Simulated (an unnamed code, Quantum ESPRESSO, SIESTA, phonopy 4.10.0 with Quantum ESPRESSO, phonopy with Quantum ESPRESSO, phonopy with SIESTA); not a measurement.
**CsH (Fm-3m): modes at Γ in several programs**

Is this structure of CsH (Fm-3m) stable at the zone centre, and do the programs agree?

Program: Quantum ESPRESSO 7.5. Level of theory: DFT LDA, plane waves, GBRV ultrasoft pseudopotentials (first level). Results are calculated unless marked as measured.

The database entry behind the starting cell differs from later determinations by our own check (0.1 to 0.3 % short, probably kX units), so it need not match the best structure at ambient conditions.

## (1) Set-up

The structure is cubic, space group Fm-3m (No. 225). The conventional cell has a = 6.376 Å, b = 6.376 Å, c = 6.376 Å, α = 90.00°, β = 90.00°, γ = 90.00°. Nearest to Cs lie 6 H at 3.19 Å. Nearest to H lie 6 Cs at 3.19 Å. Farther neighbours are not listed.

## (2) A first look

A cheap run with smearing and empty bands tells whether the crystal has a gap, which sets the smearing width and the k meshes later on.

This step: DFT LDA, scalar-relativistic, plane waves, PAW; PAW set soft_1 (unnamed code).

Input file input.yaml:

```yaml
crystal:
  lattice:
    - [-3.188, 0.0, 3.188]
    - [0.0, 3.188, 3.188]
    - [-3.188, 3.188, 0.0]
  atoms:
    - { symbol: Cs, position: [0.0, 0.0, 0.0] }
    - { symbol: H, position: [0.5, 0.5, 0.5] }
kpoints:
  mp_grid: { grid: [6, 6, 6] }
hamiltonian:
  xc: lda
  pseudopotentials: { kind: paw, paw: { folder: soft_1 }, xc_functional: pbe }
scf:
  occupations: { method: gaussian, width: 0.1 }
output:
  forces: true
  stress: true
  eigenvalues: true
```

On the command line:

```console
$ dft run input.yaml --threads 4 --pin off --max-ram 9216MiB --backend cpu --events-out ev --progress --plain --runs-dir out
```

Numbers of over 12 decimals in the logs are rounded to 6 here.

What it wrote:

```text
Engine: dft, aarch64-unknown-linux-gnu
Pseudopotentials: kind: paw
Pseudopotential: Cs, paw, valence charge 9, recommended cutoff 420 eV (normal), soft_1/Cs.paw
Pseudopotential: H, paw, valence charge 1, recommended cutoff 420 eV (normal), soft_1/H.paw
Functional definition: SPW92
  exchange = slater_x
  correlation = pw_c
Crystal: 2 atoms, lattice volume = 64.801 Å³
Basis set: ecut = 420 eV, 1243 PW (Γ)
Bands: 9, of which v1, the nominal top of the filled ones, is band 5 counted from 1 (4 counted from 0)
Symmetry: 48 space group operations
Space group: Fm-3m (ITA 225), of the structure as read, at distance tolerance 4.0e-5 Å
k-points: 16 of 216
Non-local potential: Cs, projectors of the file, l = 0: 3, l = 1: 2, l = 2: 2, l = 3: 2
Non-local potential: H, projectors of the file, l = 0: 2, l = 1: 1
PAW form: soft (Blöchl's): semilocal exchange-correlation on the pseudo side does not see the compensation charge
[...]
E_core_change = 0.270560  (= ΣΔE_core)
  E_smearing   = -0.000000  (= −TS)
  E_closure    = -0.000000  (closes the sum)
  Σ components = -5521.001744   (vs F -5521.001744, Δ=0.00e0)
--- Forces (eV/Å), atoms counted from 1 ---
  atom   1  Cs    -0.00000000     0.00000000    -0.00000000
  atom   2  H     -0.00000000    -0.00000000     0.00000000
  max |Σ_I F_I| component: 1.31e-30 eV/Å
--- Stress (GPa, compression-positive) ---
       -1.251930      -0.000000      -0.000000
        0.000000      -1.251930       0.000000
       -0.000000       0.000000      -1.251930
  P = ⅓ Tr σ = -1.2519 GPa (-12.519 kbar)
--- Band table (eV; the first three rows and the last of 16) ---
  k-point 0: bands = ["-18.3926", "-4.7708", "-4.7708", "-4.7708", "1.2526", "8.1269", "8.1269", "8.1269", "8.7833"]
  k-point 1: bands = ["-18.3731", "-5.0172", "-4.7956", "-4.7956", "1.6813", "7.2275", "8.2702", "8.2702", "8.5651"]
  k-point 2: bands = ["-18.3337", "-5.4482", "-4.8440", "-4.8440", "2.5659", "5.7937", "7.9326", "7.9326", "9.0873"]
  k-point 15: bands = ["-18.2884", "-5.4068", "-5.1764", "-5.0874", "2.2403", "6.4894", "7.6465", "8.4862", "11.3154"]
[key lines of the parts left out:]
SCF converged after 6 iterations
Free energy (F): -5521.001744 eV
Fermi energy:    4.092244 eV
```

Wall time 0.34 s (4 threads of Arm Neoverse V2, shared host); peak memory 0.28 GiB; 0.82 s of CPU time.

Numbers from this step:

- pressure: -1.252 GPa
- gap on the k-mesh: 1.953 eV
- volume per atom: 32.40 Å³

A gap of 2.0 eV opens on this mesh, so the crystal is taken as an insulator; the start stands at -1.3 GPa.

## (3) Relaxing the cell, Quantum ESPRESSO LDA

A level has its own equilibrium cell, which is sought here; levels that aren't relaxed below take the first one's cell. Plane waves with GBRV ultrasoft potentials: the basis doesn't move with the atoms and converges with the cutoff.

This step: DFT LDA, plane waves, GBRV ultrasoft pseudopotentials (Quantum ESPRESSO 7.5).

Input file relax.py:

```python
import os
import numpy as np
from ase.io import read, write
from ase.calculators.espresso import Espresso, EspressoProfile
from ase.constraints import FixSymmetry
from ase.optimize import BFGS
from ase.filters import FrechetCellFilter

def calculator(label):
    return Espresso(profile=EspressoProfile(command='mpirun -n 4 pw.x -nk 4', pseudo_dir=os.path.abspath('pseudo')), directory=label,
                    pseudopotentials={'Cs': 'Cs.upf', 'H': 'H.upf'}, kpts=(6, 6, 6),
                    input_data=dict(ecutwfc=54.0, ecutrho=324.0, occupations='smearing', smearing='gaussian', degauss=0.002, conv_thr=1e-10,
                                    mixing_beta=0.7, electron_maxstep=200, tprnfor=True, tstress=True, disk_io='none'))

atoms = read('POSCAR')
atoms.set_constraint(FixSymmetry(atoms, symprec=1e-3))
atoms.calc = calculator('relax')
opt = BFGS(FrechetCellFilter(atoms), trajectory='relax.traj')
if not opt.run(fmax=0.002, steps=80):
    raise RuntimeError('relaxation not converged')
print('cell', atoms.cell.cellpar().round(4), 'volume per atom', round(atoms.get_volume() / len(atoms), 4))
```

Input file POSCAR:

```
Cs H 
 1.0000000000000000
    -3.1880000000000002    0.0000000000000000    3.1880000000000002
     0.0000000000000000    3.1880000000000002    3.1880000000000002
    -3.1880000000000002    3.1880000000000002    0.0000000000000000
 Cs  H  
   1   1
Direct
 -0.0000000000000000  0.0000000000000000 -0.0000000000000000
  0.5000000000000000  0.5000000000000000  0.5000000000000000
```

On the command line:

```console
$ python relax.py
```

What it wrote:

```text
[clock times left out]
Step          Energy          fmax
BFGS:    0     -873.597276        0.261910
BFGS:    1     -873.600159        0.252516
BFGS:    2     -873.634162        0.035921
BFGS:    3     -873.634793        0.004122
BFGS:    4     -873.634799        0.000103
cell [ 4.3035  4.3035  4.3035 60.     60.     60.    ] volume per atom 28.1785
```

Hardware: 4 MPI ranks.

Step by step:

```csv
step,energy less that of the first step (eV),volume (Å³)
1,0.0000,64.80
2,-0.0029,64.44
3,-0.0369,55.42
4,-0.0375,56.47
5,-0.0375,56.36
```

```csv
"conventional cell, symmetrised",before,after,change
a (Å),6.376,6.086,-4.5 %
b (Å),6.376,6.086,-4.5 %
c (Å),6.376,6.086,-4.5 %
volume (Å³/atom),32.40,28.18,-13.0 %
```

Final coordinates:

```xyz
2
Lattice="-3.0430 0.0000 3.0430 0.0000 3.0430 3.0430 -3.0430 3.0430 0.0000" Properties=species:S:1:pos:R:3 pbc="T T T"
Cs    0.0000    0.0000    0.0000
H    -3.0430    3.0430    3.0430
```

Numbers from this step:

* volume per atom: 28.18 Å³

The cutoff is raised for this step, since the stress converges more slowly than the forces and a low one would shrink the cell.

## (4) Displaced cells, Quantum ESPRESSO LDA (own cell)

At the zone centre all cells move alike, so single atoms of the unit cell are moved, by 0.03 Å along the few directions that symmetry leaves unlike.

Input file forces.py:

```python
import os
import numpy as np
from ase.io import read, write
from ase.calculators.espresso import Espresso, EspressoProfile
from glob import glob

def calculator(label):
    return Espresso(profile=EspressoProfile(command='mpirun -n 4 pw.x -nk 4', pseudo_dir=os.path.abspath('pseudo')), directory=label,
                    pseudopotentials={'Cs': 'Cs.upf', 'H': 'H.upf'}, kpts=(6, 6, 6),
                    input_data=dict(ecutwfc=40.0, ecutrho=240.0, occupations='smearing', smearing='gaussian', degauss=0.002, conv_thr=1e-10,
                                    mixing_beta=0.7, electron_maxstep=200, tprnfor=True, tstress=False, disk_io='none'))

forces = []
for name in sorted(glob('POSCAR-*')):
    atoms = read(name, format='vasp')
    atoms.calc = calculator(name.replace('POSCAR', 'disp'))
    forces.append(atoms.get_forces())
    print(name, 'energy', round(atoms.get_potential_energy(), 6), 'eV  largest force', round(float(abs(forces[-1]).max()), 5), 'eV/A', flush=True)
np.save('forces.npy', np.array(forces))
```

Input file POSCAR:

```
Cs H 
 1.0000000000000000
    -3.0430274000000010    0.0000000000000000    3.0430274000000010
     0.0000000000000000    3.0430274000000002    3.0430274000000010
    -3.0430274000000010    3.0430274000000006    0.0000000000000000
 Cs  H  
   1   1
Direct
 -0.0000000000000000  0.0000000000000000  0.0000000000000000
  0.4999999999999998  0.5000000000000001  0.5000000000000001
```

Input file displace.py:

```python
import phonopy
from phonopy.interface.calculator import read_crystal_structure, write_supercells_with_displacements

cell, info = read_crystal_structure('POSCAR', interface_mode='vasp')
ph = phonopy.Phonopy(cell, supercell_matrix=[1, 1, 1], primitive_matrix='P')
ph.generate_displacements(distance=0.03)
write_supercells_with_displacements('vasp', ph.supercell, ph.supercells_with_displacements)
ph.save('phonopy_disp.yaml')
print(len(ph.supercells_with_displacements), 'displaced supercells of', len(ph.supercell), 'atoms')
```

On the command line:

```console
$ python displace.py
$ python forces.py
```

What it wrote:

```text
POSCAR-001 energy -873.633771 eV  largest force 0.01613 eV/A
POSCAR-002 energy -873.633758 eV  largest force 0.01611 eV/A
```

The largest force component is 0.016 eV/Å. The forces are taken at 40 Ry, well under the cutoff of the relaxation, so they carry a larger basis error.

## (5) From forces to phonons, Quantum ESPRESSO LDA (own cell)

Forces over shifts give the constants, symmetry fills in the rest, and the drift of the forces is removed so that the acoustic modes vanish at Γ.

Input file phonons.py:

```python
import numpy as np
import phonopy

ph = phonopy.load('phonopy_disp.yaml', produce_fc=False, is_nac=False)
f = np.load('forces.npy')
ph.forces = f - f.mean(axis=1, keepdims=True)
ph.produce_force_constants()
ph.symmetrize_force_constants()
ph.run_qpoints([[0, 0, 0]])
print('THz', np.round(ph.qpoints.frequencies[0], 3))
ph.set_irreps([0, 0, 0], degeneracy_tolerance=0.05)
ph.show_irreps()
```

On the command line:

```console
$ python phonons.py
```

What it wrote:

```text
THz [-0.     0.     0.    13.624 13.624 13.624]

-------------------------------
  Irreducible representations
-------------------------------
q-point: [0. 0. 0.]
Point group: m-3m
Point group at q-point: m-3m

Original rotation matrices:

     1         2         3         4         5         6
 --------  --------  --------  --------  --------  --------
  1  0  0  -1  0  0   1  1  1  -1 -1 -1   0  1  0   0 -1  0
  0  1  0   0 -1  0   0  0 -1   0  0  1   1  0  0  -1  0  0
  0  0  1   0  0 -1  -1  0  0   1  0  0  -1 -1 -1   1  1  1

     7         8         9        10        11        12
 --------  --------  --------  --------  --------  --------
  0  0 -1   0  0  1   0  0  1   0  0 -1  -1  0  0   1  0  0
  1  1  1  -1 -1 -1  -1 -1 -1   1  1  1   0 -1  0   0  1  0
  0 -1  0   0  1  0   1  0  0  -1  0  0   1  1  1  -1 -1 -1

    13        14        15        16        17        18
 --------  --------  --------  --------  --------  --------
 -1 -1 -1   1  1  1   0 -1  0   0  1  0   0  0  1   0  0 -1
  0  0  1   0  0 -1  -1  0  0   1  0  0   0  1  0   0 -1  0
  0  1  0   0 -1  0   0  0 -1   0  0  1  -1 -1 -1   1  1  1

    19        20        21        22        23        24
 --------  --------  --------  --------  --------  --------
 -1  0  0   1  0  0  -1 -1 -1   1  1  1   0 -1  0   0  1  0
  0  0 -1   0  0  1   1  0  0  -1  0  0   1  1  1  -1 -1 -1
  0 -1  0   0  1  0   0  0  1   0  0 -1  -1  0  0   1  0  0

    25        26        27        28        29        30
 --------  --------  --------  --------  --------  --------
  1  0  0  -1  0  0   1  1  1  -1 -1 -1   0  1  0   0 -1  0
 -1 -1 -1   1  1  1   0 -1  0   0  1  0   0  0  1   0  0 -1
  0  1  0   0 -1  0   0  0 -1   0  0  1   1  0  0  -1  0  0

    31        32        33        34        35        36
 --------  --------  --------  --------  --------  --------
  0  0 -1   0  0  1  -1 -1 -1   1  1  1   0 -1  0   0  1  0
[...]
37        38        39        40        41        42
 --------  --------  --------  --------  --------  --------
[...]
43        44        45        46        47        48
 --------  --------  --------  --------  --------  --------
[...]
Transformation matrix:

-0.500  0.000 -0.500
 0.000  0.500  0.500
 0.500  0.500  0.000

Rotation matrices after transformation matrix:

     E         i        C4        S4       C4^2       sgh
 --------  --------  --------  --------  --------  --------
[...]
C4        S4       C4^2       sgh       C2        sgd
 --------  --------  --------  --------  --------  --------
[...]
C4^2       sgh       C2        sgd       C3        S6
 --------  --------  --------  --------  --------  --------
[...]
C2        sgd       C3        S6        C4        S4
 --------  --------  --------  --------  --------  --------
[...]
C3        S6        C2        sgd       C3        S6
 --------  --------  --------  --------  --------  --------
[...]
C4        S4        C3        S6        C4        S4
 --------  --------  --------  --------  --------  --------
[...]
0  1  0   0 -1  0   0  0  1   0  0 -1   0  0  1   0  0 -1
  1  0  0  -1  0  0   1  0  0  -1  0  0   0 -1  0   0  1  0

    C3        S6        C2        sgd       C3        S6
 --------  --------  --------  --------  --------  --------
  0 -1  0   0  1  0  -1  0  0   1  0  0   0 -1  0   0  1  0
  0  0  1   0  0 -1   0  0  1   0  0 -1   0  0 -1   0  0  1
 -1  0  0   1  0  0   0  1  0   0 -1  0   1  0  0  -1  0  0

    C2        sgd       C3        S6        C4        S4
 --------  --------  --------  --------  --------  --------
 -1  0  0   1  0  0   0  1  0   0 -1  0   1  0  0  -1  0  0
  0  0 -1   0  0  1   0  0 -1   0  0  1   0  0 -1   0  0  1
  0 -1  0   0  1  0  -1  0  0   1  0  0   0  1  0   0 -1  0

Character table:

  1 (   0.000): T1u
    ( 3,   0.0) ( 3, 180.0) ( 1,   0.0) ( 1, 180.0) ( 1, 180.0) ( 1,   0.0)
    ( 1,   0.0) ( 1, 180.0) ( 1, 180.0) ( 1,   0.0) ( 1, 180.0) ( 1,   0.0)
    ( 1, 180.0) ( 1,   0.0) ( 1, 180.0) ( 1,   0.0) ( 0,   0.0) ( 0,   0.0)
    ( 1, 180.0) ( 1,   0.0) ( 0,   0.0) ( 0,   0.0) ( 1,   0.0) ( 1, 180.0)
    ( 0,   0.0) ( 0,   0.0) ( 1, 180.0) ( 1,   0.0) ( 0,   0.0) ( 0,   0.0)
    ( 1,   0.0) ( 1, 180.0) ( 0,   0.0) ( 0,   0.0) ( 1,   0.0) ( 1, 180.0)
    ( 0,   0.0) ( 0,   0.0) ( 1, 180.0) ( 1,   0.0) ( 0,   0.0) ( 0,   0.0)
    ( 1, 180.0) ( 1,   0.0) ( 0,   0.0) ( 0,   0.0) ( 1,   0.0) ( 1, 180.0)

  4 (  13.624): T1u
    ( 3,   0.0) ( 3, 180.0) ( 1,   0.0) ( 1, 180.0) ( 1, 180.0) ( 1,   0.0)
    ( 1,   0.0) ( 1, 180.0) ( 1, 180.0) ( 1,   0.0) ( 1, 180.0) ( 1,   0.0)
    ( 1, 180.0) ( 1,   0.0) ( 1, 180.0) ( 1,   0.0) ( 0,   0.0) ( 0,   0.0)
    ( 1, 180.0) ( 1,   0.0) ( 0,   0.0) ( 0,   0.0) ( 1,   0.0) ( 1, 180.0)
    ( 0,   0.0) ( 0,   0.0) ( 1, 180.0) ( 1,   0.0) ( 0,   0.0) ( 0,   0.0)
    ( 1,   0.0) ( 1, 180.0) ( 0,   0.0) ( 0,   0.0) ( 1,   0.0) ( 1, 180.0)
    ( 0,   0.0) ( 0,   0.0) ( 1, 180.0) ( 1,   0.0) ( 0,   0.0) ( 0,   0.0)
    ( 1, 180.0) ( 1,   0.0) ( 0,   0.0) ( 0,   0.0) ( 1,   0.0) ( 1, 180.0)
```

Worked out from the results:

- highest optical zone-centre mode (no LO-TO term): 454.4 cm⁻¹
- lowest optical zone-centre mode: 454.4 cm⁻¹

No LO-TO term; unit eigenvectors of the mass-weighted matrix. Modes at Γ, with each element's share of the kinetic energy:

```csv
mode,frequency (cm⁻¹),symmetry,Cs %,H %
1,0.0,T1u,99,1
2,0.0,T1u,99,1
3,0.0,T1u,99,1
4,454.4,T1u,1,99
5,454.4,T1u,1,99
6,454.4,T1u,1,99
```

Displacements in mode 4 (454.4 cm⁻¹), the largest set to 1:
```
Cs1  0.00  0.00 -0.01
H2   0.00  0.00  1.00
```

The lowest optical mode at Γ lies at 454 cm⁻¹.

## (6) Relaxing the cell, SIESTA LDA TZP

A level has its own equilibrium cell, which is sought here; levels that aren't relaxed below take the first one's cell. Strictly confined atomic orbitals (TZP) keep the basis small; forces then carry an error of the basis and a ripple from the real-space grid.

This step: DFT LDA, numerical atomic orbitals (TZP), PseudoDojo norm-conserving pseudopotentials converted to PSML (SIESTA 5.4.2).

Input file relax.py:

```python
import os
import numpy as np
from ase.io import read, write
from ase.units import Rydberg
from ase.calculators.siesta import Siesta
from ase.calculators.siesta.parameters import Species
from ase.constraints import FixSymmetry
from ase.optimize import BFGS
from ase.filters import FrechetCellFilter

def calculator(label):
    return Siesta(label='siesta', directory=label, command='mpirun -n 4 siesta < PREFIX.fdf > PREFIX.out', xc='PW92', basis_set='TZP',
                  energy_shift=0.02 * Rydberg, mesh_cutoff=800 * Rydberg, spin='non-polarized', pseudo_path=os.path.abspath('pseudo'), symlink_pseudos=True,
                  species=[Species(symbol=e, basis_set='TZP', pseudopotential=e + '.psml') for e in ['Cs', 'H']],
                  fdf_arguments={'kgrid.MonkhorstPack': ['6 0 0 0.0', '0 6 0 0.0', '0 0 6 0.0'], 'SCF.DM.Tolerance': 1e-6, 'MaxSCFIterations': 200, 'SCF.MustConverge': True,
                                 'ElectronicTemperature': '0.01 eV', 'SCF.Mixer.Weight': 0.2, 'SCF.Mixer.History': 8, 'Diag.ParallelOverK': True,
                                 'Grid.CellSampling': ['0.5 0.5 0.0', '0.5 0.0 0.5', '0.0 0.5 0.5']})

atoms = read('POSCAR')
atoms.set_constraint(FixSymmetry(atoms, symprec=1e-3))
atoms.calc = calculator('relax')
opt = BFGS(FrechetCellFilter(atoms), trajectory='relax.traj')
if not opt.run(fmax=0.002, steps=80):
    raise RuntimeError('relaxation not converged')
print('cell', atoms.cell.cellpar().round(4), 'volume per atom', round(atoms.get_volume() / len(atoms), 4))
```

POSCAR is that of step 4.

On the command line:

```console
$ python relax.py
```

What it wrote:

```text
[clock times left out]
Step          Energy          fmax
BFGS:    0     -652.327893        0.151829
BFGS:    1     -652.328853        0.144142
BFGS:    2     -652.336885        0.015406
BFGS:    3     -652.336975        0.000963
cell [ 4.388  4.388  4.388 60.    60.    60.   ] volume per atom 29.8723
```

The steps of the relaxation:

```csv
step,energy less that of the first step (eV),volume (Å³)
1,0.0000,56.36
2,-0.0010,56.54
3,-0.0090,60.10
4,-0.0091,59.74
```

```csv
"conventional cell, symmetrised",before,after,change
a (Å),6.086,6.206,+2.0 %
b (Å),6.086,6.206,+2.0 %
c (Å),6.086,6.206,+2.0 %
volume (Å³/atom),28.18,29.87,+6.0 %
```

Final coordinates:

```cif
data_structure
_symmetry_space_group_name_H-M 'P 1'
_symmetry_Int_Tables_number 1
_cell_length_a 4.3880
_cell_length_b 4.3880
_cell_length_c 4.3880
_cell_angle_alpha 60.000
_cell_angle_beta 60.000
_cell_angle_gamma 60.000
_cell_volume 59.74
loop_
_atom_site_label
_atom_site_type_symbol
_atom_site_fract_x
_atom_site_fract_y
_atom_site_fract_z
_atom_site_occupancy
Cs1 Cs 0.00000 0.00000 0.00000 1
H2 H 0.50000 0.50000 0.50000 1
```

Numbers from this step:

| Quantity | Value |
| --- | --- |
| volume per atom | 29.87 Å³ |

Its volume is 6.0 % above that of the first level, more than one functional should allow: the basis or the potentials of one of the two are at fault.

## (7) Displaced cells, SIESTA LDA TZP (own cell)

Input file forces.py:

```python
import os
import numpy as np
from ase.io import read, write
from ase.units import Rydberg
from ase.calculators.siesta import Siesta
from ase.calculators.siesta.parameters import Species
from glob import glob

def calculator(label):
    return Siesta(label='siesta', directory=label, command='mpirun -n 4 siesta < PREFIX.fdf > PREFIX.out', xc='PW92', basis_set='TZP',
                  energy_shift=0.02 * Rydberg, mesh_cutoff=800 * Rydberg, spin='non-polarized', pseudo_path=os.path.abspath('pseudo'), symlink_pseudos=True,
                  species=[Species(symbol=e, basis_set='TZP', pseudopotential=e + '.psml') for e in ['Cs', 'H']],
                  fdf_arguments={'kgrid.MonkhorstPack': ['6 0 0 0.0', '0 6 0 0.0', '0 0 6 0.0'], 'SCF.DM.Tolerance': 1e-6, 'MaxSCFIterations': 200, 'SCF.MustConverge': True,
                                 'ElectronicTemperature': '0.01 eV', 'SCF.Mixer.Weight': 0.2, 'SCF.Mixer.History': 8, 'Diag.ParallelOverK': True,
                                 'Grid.CellSampling': ['0.5 0.5 0.0', '0.5 0.0 0.5', '0.0 0.5 0.5']})

forces = []
for name in sorted(glob('POSCAR-*')):
    atoms = read(name, format='vasp')
    atoms.calc = calculator(name.replace('POSCAR', 'disp'))
    forces.append(atoms.get_forces())
    print(name, 'energy', round(atoms.get_potential_energy(), 6), 'eV  largest force', round(float(abs(forces[-1]).max()), 5), 'eV/A', flush=True)
np.save('forces.npy', np.array(forces))
```

Input file POSCAR:

```
Cs H 
 1.0000000000000000
    -3.1028161000000001    0.0000000000000000    3.1028161000000001
     0.0000000000000000    3.1028160999999996    3.1028161000000001
    -3.1028161000000001    3.1028160999999996    0.0000000000000000
 Cs  H  
   1   1
Direct
 -0.0000000000000000  0.0000000000000000  0.0000000000000000
  0.5000000000000000  0.5000000000000000  0.5000000000000000
```

displace.py is that of step 4.

On the command line:

```console
$ python displace.py
$ python forces.py
```

What it wrote:

```text
POSCAR-001 energy -652.33665 eV  largest force 0.01511 eV/A
POSCAR-002 energy -652.336654 eV  largest force 0.01512 eV/A
```

Worked out from the results:

```
net force left over, by displaced cell : 3.00e-5, 3.00e-5 eV/Å
```

The largest force component is 0.015 eV/Å.

(Continued in part 2 of 2.)

[Host names and launcher messages were left out of these logs when they were recorded.]

[Logs are printed without paths, hosts, clocks, repeated set-up lines and the standing remarks that a program may print on its own settings, such as how far it seeks lower states.]

[Hosts, paths, dates, database ids (printed as entryN), source tags and the programs' standing remarks are cut or masked in the printed files.]
